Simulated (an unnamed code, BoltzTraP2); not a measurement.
**NaLaS2: deformation potentials from strained cells**

Aim: how do the band edges of NaLaS2 move and split under small strains? The cell was relaxed beforehand at this level; its volume lies 6.4 % under that of the starting entry.

Program: the unnamed code. Level of theory: DFT LDA, scalar-relativistic, plane waves, PAW. Results are calculated unless marked as measured.

Most raw output is cut from this account.

## 1. Set-up

The structure is trigonal, space group R-3m (No. 166). The conventional cell has a = 4.152 Å, b = 4.152 Å, c = 19.159 Å, α = 90.00°, β = 90.00°, γ = 120.00°. Nearest to Na lie 6 S at 2.92 Å. Nearest to La lie 6 S at 2.84 Å. Nearest to S lie 3 La at 2.84 Å and 3 Na at 2.92 Å. Farther neighbours and most contacts between anions are not listed.

Structure file:

```cif
data_structure
_symmetry_space_group_name_H-M 'P 1'
_symmetry_Int_Tables_number 1
_cell_length_a 6.8214
_cell_length_b 6.8214
_cell_length_c 6.8214
_cell_angle_alpha 35.440
_cell_angle_beta 35.440
_cell_angle_gamma 35.440
_cell_volume 95.36
loop_
_atom_site_label
_atom_site_type_symbol
_atom_site_fract_x
_atom_site_fract_y
_atom_site_fract_z
_atom_site_occupancy
Na1 Na 0.50000 0.50000 0.50000 1
La2 La 0.00000 0.00000 0.00000 1
S3 S 0.74645 0.74645 0.74645 1
S4 S 0.25355 0.25355 0.25355 1
```

## 2. Tight relaxation

The runs that follow take small differences, which need a base closer to rest than an ordinary relaxation gives.

Input file input.yaml:

```yaml
crystal:
  lattice:
    - [2.076206865, 1.1986985924, 6.3862714977]
    - [-2.076206865, 1.1986985924, 6.3862714977]
    - [0.0, -2.3973971848, 6.3862714977]
  atoms:
    - { symbol: Na, position: [0.5, 0.5, 0.5] }
    - { symbol: La, position: [1.0, 0.0, 0.0] }
    - { symbol: S, position: [0.7464503156, 0.7464503156, 0.7464503156] }
    - { symbol: S, position: [0.2535496844, 0.2535496844, 0.2535496844] }
kpoints:
  mp_grid: { grid: [9, 9, 9] }
hamiltonian:
  xc: lda
scf:
  occupations: { method: fixed }
output:
  forces: true
  stress: true
  eigenvalues: true
relax:
  adjacent_minimum: "off"
  f_tol: 0.001
  max_steps: 60
  cell: { stress_tol: 0.01 }
```

The run is started by

```sh
$ dft run input.yaml --threads 2 --pin off --max-ram 5120MiB --backend cpu --events-out ev --progress --plain --runs-dir out
```

The job ended after 8.1 s (2 threads of Arm Neoverse V2, shared host; peak memory 0.45 GiB).

Little changed from the start: no atom moved by 0.005 Å and no cell edge by 0.1 %.

Numbers from this step:

| Item | Value |
| --- | --- |
| free energy | -9289.2785 eV |
| pressure | -0.003616 GPa |
| energy per atom | -2322.3196 eV |
| volume per atom | 23.84 Å³ |
| VBM k | 0, 0.1111, 0.1111 |
| CBM k | 0.1111, -0.4444, -0.4444 |
| gap on the ground-state mesh | 2.378 eV |
| direct gap on the ground-state mesh | 2.773 eV |

## 3. Curvature at the band edges

Central differences along 13 directions give the curvature at each extremum. Two step lengths are used, which the caption names.

input.yaml, the sections that differ from step 2:

```yaml
scf:
  occupations: { method: gaussian, width: 0.01 }
  n_extra_bands: 10
output:
  eigenvalues: true
  eigenstates:
    kpoints:
      - [0.0, -0.5, -0.5]
      - [0.002643509, -0.502643509, -0.5]
      - [0.00152623, -0.49847377, -0.503052461]
      - [0.008131253, -0.491868747, -0.491868747]
      - [0.002948451, -0.500790035, -0.502158416]
      - [0.000790035, -0.502948451, -0.497841584]
      - [0.007618907, -0.496119578, -0.494250336]
      - [-0.003880422, -0.507618907, -0.505749664]
      [... 151 more points cut here ...]
checkpoint:
  read: start.run
  write: ck
  compress: false
  write_wavefunctions: false
  write_every: 100000
# crystal, kpoints, hamiltonian: as in step 2
# relax: removed
```

Elapsed: 7.2 s, on 2 threads; peak memory 0.45 GiB.

This step gave:

```
gap                             : 2.330 eV
least direct gap at the extrema : 2.749 eV
```

Principal masses from central differences at 0.008 and 0.03 1/Å; none where several bands meet, where no mass tensor could be fitted or where the gap at the point is too small for a parabola. Band extrema:

| band | point | k1 | k2 | k3 | valleys in the zone | degeneracy | E - E_VBM (eV) | direct gap there (eV) | m1 (m_e) | m2 (m_e) | m3 (m_e) | DOS mass of one valley (m_e) | conductivity mass (m_e) | non-parabolicity (1/eV) |
| --- | --- | --- | --- | --- | --- | --- | --- | --- | --- | --- | --- | --- | --- | --- |
| conduction | F | 0 | -0.5 | -0.5 | 3 | 1 | 2.33 | 2.749 | 0.406 | 0.479 | 1.78 | 0.702 | 0.587 | - |
| valence | Γ-S_0 0.23 | -6.00e-4 | 0.0798 | -0.0803 | 6 | 1 | 0 | 3.276 | 0.822 | 1.2 | 22.2 | 2.8 | 1.43 | - |
| valence | (0.29,0.5,0.71) | 0.2874 | -0.5 | -0.2874 | 6 | 1 | -0.0964 | 3.15 | 0.61 | 1.44 | 2.1 | 1.23 | 1.07 | - |

The refined gap is 2.330 eV, 48 meV under the value on the ground-state mesh, which misses an extremum. Spin–orbit coupling is left out, and with these heavy atoms it can move the edges and change the masses.

## 4. Strained cell: uniform, +0.5 %

Uniform scaling of the cell gives the volume potentials and the stiffness against it.

The cell differs from the one that the last finished run ended in (a 6.821 → 6.856 Å, b 6.821 → 6.856 Å, c 6.821 → 6.856 Å).

Input file input.yaml:

```yaml
crystal:
  lattice:
    - [2.0865878993, 1.2046920854, 6.4182028552]
    - [-2.0865878993, 1.2046920854, 6.4182028552]
    - [0.0, -2.4093841707, 6.4182028552]
  atoms:
    - { symbol: Na, position: [0.5, 0.5, 0.5] }
    - { symbol: La, position: [1.0, 0.0, 0.0] }
    - { symbol: S, position: [0.7464503156, 0.7464503156, 0.7464503156] }
    - { symbol: S, position: [0.2535496844, 0.2535496844, 0.2535496844] }
kpoints:
  mp_grid: { grid: [6, 6, 6] }
hamiltonian:
  xc: lda
scf:
  occupations: { method: gaussian, width: 0.01 }
  n_extra_bands: 7
output:
  forces: true
  stress: true
  eigenvalues: true
  eigenstates:
    kpoints:
      - [0.0, 0.5, 0.5]
      - [0.5, 0.0, 0.5]
      - [0.5, 0.5, 0.0]
      - [0.000639745, -0.079826654, 0.080284216]
      - [0.000639745, 0.080284216, -0.079826654]
      - [-0.079826654, 0.000639745, 0.080284216]
      - [0.080284216, 0.000639745, -0.079826654]
      - [-0.079826654, 0.080284216, 0.000639745]
      - [0.080284216, -0.079826654, 0.000639745]
  write_potential: true
  volumetric_format: npy
relax:
  adjacent_minimum: "off"
  f_tol: 0.002
  max_steps: 30
```

Elapsed: 6.5 s, on 2 threads; peak memory 0.39 GiB; 13 s of CPU time.

Step by step:

| step | energy less that of the first step (eV) | largest force component (eV/Å) |
| --- | --- | --- |
| 1 | 0.0000 | 0.0874 |
| 2 | 0.0006 | 0.1086 |
| 3 | -0.0011 | 0.0009 |
| 4 | -0.0011 | 0.0009 |

Relaxation step 2 was tried and not accepted.

Forces are held to the 12 operations that the run works with; a distortion that breaks them can't arise in this run.

The atoms that moved most (Å):

| atom | dx | dy | dz | length |
| --- | --- | --- | --- | --- |
| S4 | 0.000 | 0.000 | 0.013 | 0.013 |
| S3 | 0.000 | 0.000 | -0.013 | 0.013 |

Final coordinates:

```cif
data_structure
_symmetry_space_group_name_H-M 'P 1'
_symmetry_Int_Tables_number 1
_cell_length_a 6.8555
_cell_length_b 6.8555
_cell_length_c 6.8555
_cell_angle_alpha 35.440
_cell_angle_beta 35.440
_cell_angle_gamma 35.440
_cell_volume 96.80
loop_
_atom_site_label
_atom_site_type_symbol
_atom_site_fract_x
_atom_site_fract_y
_atom_site_fract_z
_atom_site_occupancy
Na1 Na 0.50000 0.50000 0.50000 1
La2 La 0.00000 0.00000 0.00000 1
S3 S 0.74578 0.74578 0.74578 1
S4 S 0.25422 0.25422 0.25422 1
```

From the run's Fermi level; bands 1 to 16 are filled. Levels at the listed points:

| k1 | k2 | k3 | band 14 (eV) | band 15 (eV) | band 16 (eV) | band 17 (eV) | band 18 (eV) | band 19 (eV) |
| --- | --- | --- | --- | --- | --- | --- | --- | --- |
| 0 | 0.5 | 0.5 | -2.057 | -1.677 | -1.597 | 1.189 | 2.431 | 2.54 |
| 0.5 | 0 | 0.5 | -2.057 | -1.677 | -1.597 | 1.189 | 2.431 | 2.54 |
| 0.5 | 0.5 | 0 | -2.057 | -1.677 | -1.597 | 1.189 | 2.431 | 2.54 |
| 6.00e-4 | -0.0798 | 0.0803 | -1.822 | -1.462 | -1.182 | 2.092 | 2.474 | 2.677 |
| 6.00e-4 | 0.0803 | -0.0798 | -1.822 | -1.462 | -1.182 | 2.092 | 2.474 | 2.677 |
| -0.0798 | 6.00e-4 | 0.0803 | -1.822 | -1.462 | -1.182 | 2.092 | 2.474 | 2.677 |
| 0.0803 | 6.00e-4 | -0.0798 | -1.822 | -1.462 | -1.182 | 2.092 | 2.474 | 2.677 |
| -0.0798 | 0.0803 | 6.00e-4 | -1.822 | -1.462 | -1.182 | 2.092 | 2.474 | 2.677 |
| 0.0803 | -0.0798 | 6.00e-4 | -1.822 | -1.462 | -1.182 | 2.092 | 2.474 | 2.677 |

The pressure is -0.69 GPa.

## 5. Strained cell: uniform, -0.5 %

The opposite sign, so that central differences cancel the even orders.

The cell differs from the one that the last finished run ended in (a 6.856 → 6.787 Å, b 6.856 → 6.787 Å, c 6.856 → 6.787 Å).

Edit input.yaml of step 4 so:

```diff
@@ -2,5 +2,5 @@
   lattice:
-    - [2.0865878993, 1.2046920854, 6.4182028552]
-    - [-2.0865878993, 1.2046920854, 6.4182028552]
-    - [0.0, -2.4093841707, 6.4182028552]
+    - [2.0658258307, 1.1927050994, 6.3543401402]
+    - [-2.0658258307, 1.1927050994, 6.3543401402]
+    - [0.0, -2.3854101989, 6.3543401402]
   atoms:
```

Wall time 6.5 s (2 threads); peak memory 0.4 GiB; 12 s of CPU time.

The steps of the relaxation:

| step | energy less that of the first step (eV) | largest force component (eV/Å) |
| --- | --- | --- |
| 1 | 0.0000 | 0.0900 |
| 2 | 0.0009 | 0.1221 |
| 3 | -0.0011 | 0.0011 |
| 4 | -0.0011 | 0.0011 |

Relaxation step 2 was tried and not accepted.

Forces are held to the 12 operations that the run works with; a distortion that breaks them can't arise in this run.

The atoms that moved most (Å):

| atom | dx | dy | dz | length |
| --- | --- | --- | --- | --- |
| S4 | 0.000 | 0.000 | -0.012 | 0.012 |
| S3 | 0.000 | 0.000 | 0.012 | 0.012 |

Final coordinates:

```xyz
4
Lattice="2.0658 1.1927 6.3543 -2.0658 1.1927 6.3543 0.0000 -2.3854 6.3543" Properties=species:S:1:pos:R:3 pbc="T T T"
Na    0.0000    0.0000    9.5315
La    2.0658    1.1927    6.3543
S     0.0000    0.0000   14.2418
S     0.0000    0.0000    4.8212
```

From the run's Fermi level; bands 1 to 16 are filled. Levels at the listed points:

| k1 | k2 | k3 | band 14 (eV) | band 15 (eV) | band 16 (eV) | band 17 (eV) | band 18 (eV) | band 19 (eV) |
| --- | --- | --- | --- | --- | --- | --- | --- | --- |
| 0 | 0.5 | 0.5 | -2.057 | -1.644 | -1.563 | 1.147 | 2.521 | 2.64 |
| 0.5 | 0 | 0.5 | -2.057 | -1.644 | -1.563 | 1.147 | 2.521 | 2.64 |
| 0.5 | 0.5 | 0 | -2.057 | -1.644 | -1.563 | 1.147 | 2.521 | 2.64 |
| 6.00e-4 | -0.0798 | 0.0803 | -1.79 | -1.423 | -1.139 | 2.138 | 2.545 | 2.779 |
| 6.00e-4 | 0.0803 | -0.0798 | -1.79 | -1.423 | -1.139 | 2.138 | 2.545 | 2.779 |
| -0.0798 | 6.00e-4 | 0.0803 | -1.79 | -1.423 | -1.139 | 2.138 | 2.545 | 2.779 |
| 0.0803 | 6.00e-4 | -0.0798 | -1.79 | -1.423 | -1.139 | 2.138 | 2.545 | 2.779 |
| -0.0798 | 0.0803 | 6.00e-4 | -1.79 | -1.423 | -1.139 | 2.138 | 2.545 | 2.779 |
| 0.0803 | -0.0798 | 6.00e-4 | -1.79 | -1.423 | -1.139 | 2.138 | 2.545 | 2.779 |

The pressure is 0.75 GPa.

## 6. Strained cell: along x, +0.5 %

A stretch along x gives the potentials and stresses for that axis.

The cell differs from the one that the last finished run ended in (a 6.787 → 6.825 Å, b 6.787 → 6.825 Å, c 6.787 → 6.821 Å).

Edit input.yaml of step 5 so:

```diff
@@ -2,5 +2,5 @@
   lattice:
-    - [2.0658258307, 1.1927050994, 6.3543401402]
-    - [-2.0658258307, 1.1927050994, 6.3543401402]
-    - [0.0, -2.3854101989, 6.3543401402]
+    - [2.0865878993, 1.1986985924, 6.3862714977]
+    - [-2.0865878993, 1.1986985924, 6.3862714977]
+    - [0.0, -2.3973971848, 6.3862714977]
   atoms:
```

The job ended after 13 s (2 threads; peak memory 0.44 GiB).

The steps of the relaxation:

| step | energy less that of the first step (eV) | largest force component (eV/Å) |
| --- | --- | --- |
| 1 | 0.0000 | 0.0289 |
| 2 | 0.0000 | 0.0372 |
| 3 | -0.0002 | 0.0014 |
| 4 | -0.0002 | 0.0014 |

Relaxation step 2 was tried and not accepted.

The run keeps the 4 symmetry operations that it works with, so distortions that break them were not tested.

The relaxed structure:

```cif
data_structure
_symmetry_space_group_name_H-M 'P 1'
_symmetry_Int_Tables_number 1
_cell_length_a 6.8246
_cell_length_b 6.8246
_cell_length_c 6.8214
_cell_angle_alpha 35.477
_cell_angle_beta 35.477
_cell_angle_gamma 35.606
_cell_volume 95.84
loop_
_atom_site_label
_atom_site_type_symbol
_atom_site_fract_x
_atom_site_fract_y
_atom_site_fract_z
_atom_site_occupancy
Na1 Na 0.50000 0.50000 0.50000 1
La2 La 0.00000 0.00000 0.00000 1
S3 S 0.74581 0.74581 0.74706 1
S4 S 0.25419 0.25419 0.25294 1
```

From the run's Fermi level; bands 1 to 16 are filled. Levels at the listed points:

| k1 | k2 | k3 | band 14 (eV) | band 15 (eV) | band 16 (eV) | band 17 (eV) | band 18 (eV) | band 19 (eV) |
| --- | --- | --- | --- | --- | --- | --- | --- | --- |
| 0 | 0.5 | 0.5 | -2.046 | -1.669 | -1.587 | 1.174 | 2.455 | 2.569 |
| 0.5 | 0 | 0.5 | -2.046 | -1.669 | -1.587 | 1.174 | 2.455 | 2.569 |
| 0.5 | 0.5 | 0 | -2.06 | -1.683 | -1.581 | 1.181 | 2.457 | 2.565 |
| 6.00e-4 | -0.0798 | 0.0803 | -1.815 | -1.454 | -1.168 | 2.106 | 2.485 | 2.706 |
| 6.00e-4 | 0.0803 | -0.0798 | -1.815 | -1.454 | -1.168 | 2.106 | 2.484 | 2.706 |
| -0.0798 | 6.00e-4 | 0.0803 | -1.815 | -1.454 | -1.168 | 2.106 | 2.485 | 2.706 |
| 0.0803 | 6.00e-4 | -0.0798 | -1.815 | -1.454 | -1.168 | 2.106 | 2.484 | 2.706 |
| -0.0798 | 0.0803 | 6.00e-4 | -1.816 | -1.452 | -1.167 | 2.1 | 2.505 | 2.703 |
| 0.0803 | -0.0798 | 6.00e-4 | -1.816 | -1.452 | -1.167 | 2.1 | 2.505 | 2.703 |

First to last step the energy falls by 0.000 eV; the largest move, 0.005 Å, is that of S4 and 1 other atom alike.

## 7. Strained cell: along x, -0.5 %

The same strain reversed: the difference of the two runs gives the linear term.

The cell differs from the one that the last finished run ended in (γ 35.6 → 35.3°; other edges change by under 0.2 %).

Edit input.yaml of step 6 so:

```diff
@@ -2,4 +2,4 @@
   lattice:
-    - [2.0865878993, 1.1986985924, 6.3862714977]
-    - [-2.0865878993, 1.1986985924, 6.3862714977]
+    - [2.0658258307, 1.1986985924, 6.3862714977]
+    - [-2.0658258307, 1.1986985924, 6.3862714977]
     - [0.0, -2.3973971848, 6.3862714977]
```

Wall time 13 s (2 threads); peak memory 0.44 GiB.

Relaxation path:

| step | energy less that of the first step (eV) | largest force component (eV/Å) |
| --- | --- | --- |
| 1 | 0.0000 | 0.0287 |
| 2 | 0.0000 | 0.0377 |
| 3 | -0.0002 | 0.0013 |
| 4 | -0.0002 | 0.0013 |

Relaxation step 2 was tried and not accepted.

The run keeps the 4 symmetry operations that it works with, so distortions that break them were not tested.

Final coordinates:

```xyz
4
Lattice="2.0658 1.1987 6.3863 -2.0658 1.1987 6.3863 0.0000 -2.3974 6.3863" Properties=species:S:1:pos:R:3 pbc="T T T"
Na    0.0000    0.0000    9.5794
La    2.0658    1.1987    6.3863
S     0.0000    0.0030   14.3052
S     0.0000   -0.0030    4.8537
```

From the run's Fermi level; bands 1 to 16 are filled. Levels at the listed points:

| k1 | k2 | k3 | band 14 (eV) | band 15 (eV) | band 16 (eV) | band 17 (eV) | band 18 (eV) | band 19 (eV) |
| --- | --- | --- | --- | --- | --- | --- | --- | --- |
| 0 | 0.5 | 0.5 | -2.064 | -1.65 | -1.571 | 1.166 | 2.499 | 2.612 |
| 0.5 | 0 | 0.5 | -2.064 | -1.65 | -1.571 | 1.166 | 2.499 | 2.612 |
| 0.5 | 0.5 | 0 | -2.052 | -1.635 | -1.577 | 1.158 | 2.497 | 2.617 |
| 6.00e-4 | -0.0798 | 0.0803 | -1.794 | -1.427 | -1.151 | 2.126 | 2.538 | 2.752 |
| 6.00e-4 | 0.0803 | -0.0798 | -1.794 | -1.427 | -1.151 | 2.126 | 2.538 | 2.752 |
| -0.0798 | 6.00e-4 | 0.0803 | -1.794 | -1.427 | -1.151 | 2.126 | 2.538 | 2.752 |
| 0.0803 | 6.00e-4 | -0.0798 | -1.794 | -1.427 | -1.151 | 2.126 | 2.538 | 2.752 |
| -0.0798 | 0.0803 | 6.00e-4 | -1.793 | -1.43 | -1.151 | 2.134 | 2.516 | 2.755 |
| 0.0803 | -0.0798 | 6.00e-4 | -1.793 | -1.43 | -1.151 | 2.134 | 2.516 | 2.755 |

From the first step to the last the energy fell by 0.000 eV, and the largest move was 0.005 Å (S3 and 1 other atom alike).

## 8. Strained cell: along z, +0.5 %

A stretch along z gives the potentials and stresses for that axis.

The cell differs from the one that the last finished run ended in (a 6.818 → 6.851 Å, b 6.818 → 6.851 Å, c 6.821 → 6.851 Å).

Edit input.yaml of step 7 so:

```diff
@@ -2,5 +2,5 @@
   lattice:
-    - [2.0658258307, 1.1986985924, 6.3862714977]
-    - [-2.0658258307, 1.1986985924, 6.3862714977]
-    - [0.0, -2.3973971848, 6.3862714977]
+    - [2.076206865, 1.1986985924, 6.4182028552]
+    - [-2.076206865, 1.1986985924, 6.4182028552]
+    - [0.0, -2.3973971848, 6.4182028552]
   atoms:
```

Elapsed: 6.5 s, on 2 threads; peak memory 0.39 GiB; 13 s of CPU time.

[end of part 1 of 2]

[Launcher and loader lines and one remark on files are left out of these logs.]

[Logs are printed without paths, hosts, clocks, repeated set-up lines and the standing remarks that a program may print on its own settings, such as how far it seeks lower states.]

[Hosts, paths, dates, database ids (printed as entryN), source tags and the programs' standing remarks are cut or masked in the printed files.]
